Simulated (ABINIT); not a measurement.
# A GW chain in ABINIT: BaO2 (I4/mmm), part 3 of 3

Wanted: ground state, empty states, screening and self-energy for BaO2 (I4/mmm).

ABINIT 10.8.3; LDA and many-body steps on it, plane waves. Known limits of the many-body steps: not at the basis limit; no spin-orbit coupling.

So far. Step 3 (Bands along the symmetry lines): The gap is 1.995 eV, as in the run before at this level. Step 4 (Empty states on the mesh, 4×4×4 mesh, 43 bands): On this mesh the gap is 1.995 eV.

## Step 5: Screening, 4×4×4 mesh, 39 bands, screening to 87.1 eV

The RPA dielectric matrix is built and inverted for each q.

This step: RPA screening on LDA, plane waves, norm-conserving pseudopotentials.

Contents of run.abi:

```
acell 3*1.0 Angstrom
rprim 
  -1.900800000000 1.900800000000 3.389300000000
  1.900800000000 -1.900800000000 3.389300000000
  1.900800000000 1.900800000000 -3.389300000000
ntypat 2
znucl 56 8
natom 3
typat 1 2 2
xred 
  0.000000000000 0.000000000000 0.000000000000
  0.390700000000 0.390700000000 0.000000000000
  0.609300000000 0.609300000000 0.000000000000
pp_dirpath "pseudos"
pseudos "Ba.upf, O.upf"
ecut 36
ngkpt 4 4 4
nshiftk 1
shiftk 0 0 0
kptopt 1
chksymbreak 0
istwfk *1
occopt 1
irdwfk 1
optdriver 3
nband 39
ecuteps 3.2
inclvkb 2
awtr 1
symchi 1
indata_prefix "in"
outdata_prefix "out"
tmpdata_prefix "tmp"
```

On the command line:

```bash
> OMP_NUM_THREADS=1 mpirun -n 4 abinit run.abi > log
```

Numbers of over 12 decimals in the logs are rounded to 6 here.

Output:

```text
.Version 10.8.3 of ABINIT. v10.8.2 released Aug 2026.

 Symmetries : space group I4/m m m (#139); Bravais tI (body-center tetrag.)
[... echo of the input left out ...]
== DATASET  1 ==================================================================
-   mpi_nproc: 4, omp_nthreads: 1 (-1 if OMP is not activated)

--- !DatasetInfo
iteration_state: {dtset: 1, }
dimensions: {natom: 3, nkpt: 13, mband: 39, nsppol: 1, nspinor: 1, nspden: 1, mpw: 3438, }
cutoff_energies: {ecut:  36.0, pawecutdg:  -1.0, }
electrons: {nelect:   2.20000000E+01, charge:   0.00000000E+00, occopt:   1.00000000E+00, tsmear:   1.00000000E-02, }

 SCREENING: Calculation of the susceptibility and dielectric matrices

 Based on a program developped by R.W. Godby, V. Olevano, G. Onida, and L. Reining.
 Incorporated in ABINIT by V. Olevano, G.-M. Rignanese, and M. Torrent.
.Using double precision arithmetic ; gwpc =  8

[... cell and pseudopotentials left out ...]
--------------------------------------------------------------------------------

 ==== K-mesh for the wavefunctions ====
 Number of points in the irreducible wedge :    13
[... list of points left out ...]
 Together with 16 symmetry operations and time-reversal symmetry
 yields    64 points in the full Brillouin Zone.

 ==== Q-mesh for the screening function ====
 Number of points in the irreducible wedge :    13
[... list of points left out ...]
 Together with 16 symmetry operations and time-reversal symmetry
 yields    64 points in the full Brillouin Zone.

 setmesh: FFT mesh size selected  =    45x   45x   45
          total number of points  =        91125

 vcoul_init : cutoff-mode = AUXILIARY_FUNCTION
 q-points for optical limit:   1
     1)      0.000010    0.000020    0.000030

- screening: taking advantage of time-reversal symmetry
- Maximum band index for partially occupied states nbvw = 11
- Remaining bands to be divided among processors   nbcw = 28
- Number of bands treated by each node ~7

 Number of electrons calculated from density =   22.0000; Expected =   22.0000
 average of density, n =  0.066555
 r_s =    1.5308
 omega_plasma =   24.8855 [eV]

 calculating chi0 at frequencies [eV] :
  1    0.000000E+00    0.000000E+00
  2    0.000000E+00    2.488555E+01

--------------------------------------------------------------------------------
  q-point number  1        q = ( 0.000000, 0.000000, 0.000000) [r.l.u.]
--------------------------------------------------------------------------------
[... chi0 elements left out ...]
 For q-point:  0.000010 0.000020 0.000030
  dielectric constant =   3.4536
  dielectric constant without local fields =   3.7820

  Average fulfillment of the sum rule on Im[epsilon] for q-point    1 :     41.76  [%]
[... wings left out ...]
  q-point number  2        q = ( 0.250000, 0.000000, 0.000000) [r.l.u.]
--------------------------------------------------------------------------------
[... chi0 elements left out ...]
  Average fulfillment of the sum rule on Im[epsilon] for q-point    2 :     64.15  [%]

 [... 11 further q-points ...]
```

Wall time 2.8 min (4 MPI ranks of Intel Xeon Platinum 8259CL at 2.50GHz (Skylake/Cascade Lake), shared host); peak memory 1.8 GiB.

This step gave:

* ε∞ with local fields, on this mesh, along the program's q direction: 3.454
* the same without local fields: 3.782
* plasma frequency: 24.89 eV
* plane waves in the screening matrix: 89

Local fields lower ε∞ by 9 %.

## Step 6: Self-energy, 4×4×4 mesh, 39 bands, screening to 87.1 eV

The self-energy is evaluated for the states that the input lists, and the levels follow from it, in one-shot runs by the linearised quasiparticle equation.

This step: G0W0 on LDA, plane waves, norm-conserving pseudopotentials.

run.abi: that of step 5 with these lines changed.

```diff
@@ -24,8 +24,17 @@
 irdwfk 1
-optdriver 3
+optdriver 4
 nband 39
+gwcalctyp 0
+ecutsigx 36
+symsigma 1
+nkptgw 2
+kptgw 
+  0.5000000000 0.5000000000 0.5000000000
+  0.0000000000 0.0000000000 0.0000000000
+bdgw 
+  10 13
+  10 13
 ecuteps 3.2
-inclvkb 2
-awtr 1
-symchi 1
+irdscr 1
+ppmodel 1
 indata_prefix "in"
```

Output:

```text
.Version 10.8.3 of ABINIT. v10.8.2 released Aug 2026.

 Symmetries : space group I4/m m m (#139); Bravais tI (body-center tetrag.)
[... echo of the input left out ...]
== DATASET  1 ==================================================================
-   mpi_nproc: 4, omp_nthreads: 1 (-1 if OMP is not activated)

--- !DatasetInfo
iteration_state: {dtset: 1, }
dimensions: {natom: 3, nkpt: 13, mband: 39, nsppol: 1, nspinor: 1, nspden: 1, mpw: 3438, }
cutoff_energies: {ecut:  36.0, pawecutdg:  -1.0, }
electrons: {nelect:   2.20000000E+01, charge:   0.00000000E+00, occopt:   1.00000000E+00, tsmear:   1.00000000E-02, }

 SIGMA: Calculation of the GW corrections

 Based on a program developped by R.W. Godby, V. Olevano, G. Onida, and L. Reining.
 Incorporated in ABINIT by V. Olevano, G.-M. Rignanese, and M. Torrent.
.Using double precision arithmetic ; gwpc =  8

[... cell and pseudopotentials left out ...]
--------------------------------------------------------------------------------

 ==== K-mesh for the wavefunctions ====
 Number of points in the irreducible wedge :    13
[... list of points left out ...]
 Together with 16 symmetry operations and time-reversal symmetry
 yields    64 points in the full Brillouin Zone.

 ==== Q-mesh for screening function ====
 Number of points in the irreducible wedge :    13
[... list of points left out ...]
 Together with 16 symmetry operations and time-reversal symmetry
 yields    64 points in the full Brillouin Zone.

 vcoul_init : cutoff-mode = AUXILIARY_FUNCTION
 q-points for optical limit:   1
     1)      0.000010    0.000020    0.000030
 setmesh: FFT mesh size selected  =    72x   72x   72
          total number of points  =       373248

 Number of electrons calculated from density =   22.0000; Expected =   22.0000
 average of density, n =  0.066555
 r_s =    1.5308
 omega_plasma =   24.8855 [eV]

 === KS Band Gaps ===
  >>>> For spin  1
   Minimum direct gap =   1.9955 [eV], located at k-point      :   0.5000  0.5000  0.5000
   Fundamental gap    =   1.9955 [eV], Top of valence bands at :   0.5000  0.5000  0.5000
                                       Bottom of conduction at :   0.5000  0.5000  0.5000
 SIGMA fundamental parameters:
 PLASMON POLE MODEL  1
 number of plane-waves for SigmaX                 3385
 number of plane-waves for SigmaC and W             89
 number of plane-waves for wavefunctions          3385
 number of bands                                    39
 number of independent spin polarizations            1
 number of spinorial components                      1
 number of k-points in IBZ                          13
 number of q-points in IBZ                          13
 number of symmetry operations                      16
 number of k-points in BZ                           64
 number of q-points in BZ                           64
 number of frequencies for dSigma/dE                 9
 frequency step for dSigma/dE [eV]                0.25
 number of omega for Sigma on real axis              0
 max omega for Sigma on real axis  [eV]           0.00
 zcut for avoiding poles [eV]                     0.10

 EPSILON^-1 parameters (SCR file):
 dimension of the eps^-1 matrix on file             89
 dimension of the eps^-1 matrix used                89
 number of plane-waves for wavefunctions          3385
 number of bands                                    39
 number of q-points in IBZ                          13
 number of frequencies                               2
 number of real frequencies                          1
 number of imag frequencies                          1

 matrix elements of self-energy operator (all in [eV])

 Perturbative Calculation

--- !SelfEnergy_ee
iteration_state: {dtset: 1, }
kpoint     : [   0.500,    0.500,    0.500, ]
spin       : 1
KS_gap     :    1.995
QP_gap     :    3.959
Delta_QP_KS:    1.963
data: !SigmaeeData |
     Band     E0 <VxcDFT>   SigX SigC(E0)      Z dSigC/dE  Sig(E)    E-E0       E
       10   5.349 -19.887 -25.615   5.057   0.788  -0.269 -20.416  -0.529   4.819
       11   5.349 -19.887 -25.615   5.057   0.788  -0.269 -20.416  -0.529   4.819
       12   7.344  -9.380  -4.470  -3.250   0.863  -0.158  -7.946   1.434   8.778
       13   9.523 -19.139 -12.076  -3.966   0.793  -0.261 -16.682   2.458  11.980

--- !SelfEnergy_ee
iteration_state: {dtset: 1, }
kpoint     : [   0.000,    0.000,    0.000, ]
spin       : 1
KS_gap     :    4.392
QP_gap     :    6.711
Delta_QP_KS:    2.319
data: !SigmaeeData |
     Band     E0 <VxcDFT>   SigX SigC(E0)      Z dSigC/dE  Sig(E)    E-E0       E
       10   4.146 -17.593 -23.245   4.747   0.791  -0.264 -18.309  -0.716   3.430
       11   4.146 -17.593 -23.245   4.747   0.791  -0.264 -18.309  -0.716   3.430
       12   8.538  -9.924  -4.713  -3.349   0.861  -0.162  -8.321   1.603  10.141
       13   9.789 -10.366  -5.172  -3.398   0.859  -0.164  -8.824   1.542  11.332

== END DATASET(S) ==============================================================
================================================================================

 -outvars: echo values of variables after computation  --------
           etotal      0.0000000000E+00
            nband          39
             nkpt          13
          spgroup         139
 [... the other variables as echoed above ...]

 Calculation completed.
```

Run time: 22 s. Hardware: 4 MPI ranks; peak memory 1.9 GiB; 88 s of CPU time.

Numbers from this step:

- G0W0 gap on the points computed: 3.959 eV
- starting gap on the mesh: 1.995 eV
- k of the valence top: 0.5, 0.5, 0.5
- k of the conduction bottom: 0.5, 0.5, 0.5
- Z at the valence top: 0.788
- Z at the conduction bottom: 0.863
- least direct G0W0 gap on the computed points: 3.959 eV

The gap on the mesh goes from 2.00 eV to 3.96 eV, a correction of +1.96 eV.

Limits: finite bands, cutoff and mesh; no spin-orbit coupling. v1 is the top filled band, c1 the lowest empty one. Levels before and after the correction, in eV, zero at the valence-band top of each column:

```
           conduction bottom  valence top
Kohn-Sham               2.00         0.00
     G0W0               3.96         0.00
```

```
                         level  energy (eV)
Kohn-Sham  (0.5 0.5 0.5) v2-v1        0.000
Kohn-Sham     (0.5 0.5 0.5) c1        1.995
Kohn-Sham     (0.5 0.5 0.5) c2        4.174
     G0W0  (0.5 0.5 0.5) v2-v1        0.000
     G0W0     (0.5 0.5 0.5) c1        3.959
     G0W0     (0.5 0.5 0.5) c2        7.161
```

## Step 7: Where the time went

Times are wall times on 4 MPI ranks of Intel Xeon Platinum 8259CL at 2.50GHz (Skylake/Cascade Lake), shared host. The host was busy with other work, so they are no guide to cost.

```
                          step     time  share  memory (GiB)
                  ground state     86 s   23 %          0.41
bands along the symmetry lines     60 s   16 %          0.37
      empty states on the mesh     34 s    9 %          0.33
                     screening  2.8 min   45 %           1.8
                   self-energy     22 s    6 %           1.9
```

## Step 8: Results

- LDA gap: 2.00 eV, direct
- G0W0 gap on the mesh: 3.96 eV
- GW settings: 4×4×4 mesh, 39 bands, screening to 87.1 eV, Godby-Needs plasmon pole
- known limits: not at the basis limit; no spin-orbit coupling

What this shows: G0W0 moves the gap on the mesh from 2.00 eV to 3.96 eV (+1.96 eV), with Z of 0.79 and 0.86 at the edges. Local fields lower the RPA ε∞ on this mesh from 3.78 to 3.45. Only 2 of the mesh's irreducible points were corrected, so a valley elsewhere could overtake. The dearest step here is «screening». Bands and cutoff are finite, so the gap is not at the basis limit. The miss can reach some tenths of an eV and take either sign; the mesh is an error of its own. In the G0W0 run levels were corrected at 2 k points alone, so a gap called «on the mesh» is the least over those, and an edge elsewhere would be missed. The many-body steps are scalar-relativistic: spin-orbit coupling is not in them.

[Paths, hosts, dates, memory and timing lines, banners, echoed tables and standing remarks are left out of the program output.]

[Logs are printed without paths, hosts, clocks, repeated set-up lines and the standing remarks that a program may print on its own settings, such as how far it seeks lower states.]

[Runs of the session that timed out or met a known fault of the program may be left out.]

[Hosts, paths, dates, database ids (printed as entryN), source tags and the programs' standing remarks are cut or masked in the printed files.]

[G0W0 gaps are taken among the corrected bands and points alone; a level outside them can change the order at an edge.]

[Where the unnamed code stands beside ABINIT at settings called matched, ABINIT's density can come from a denser mesh and the files from another edition; pairs whose starting gaps differed by over 0.03 eV were left out, so agreement reads better than it is.]
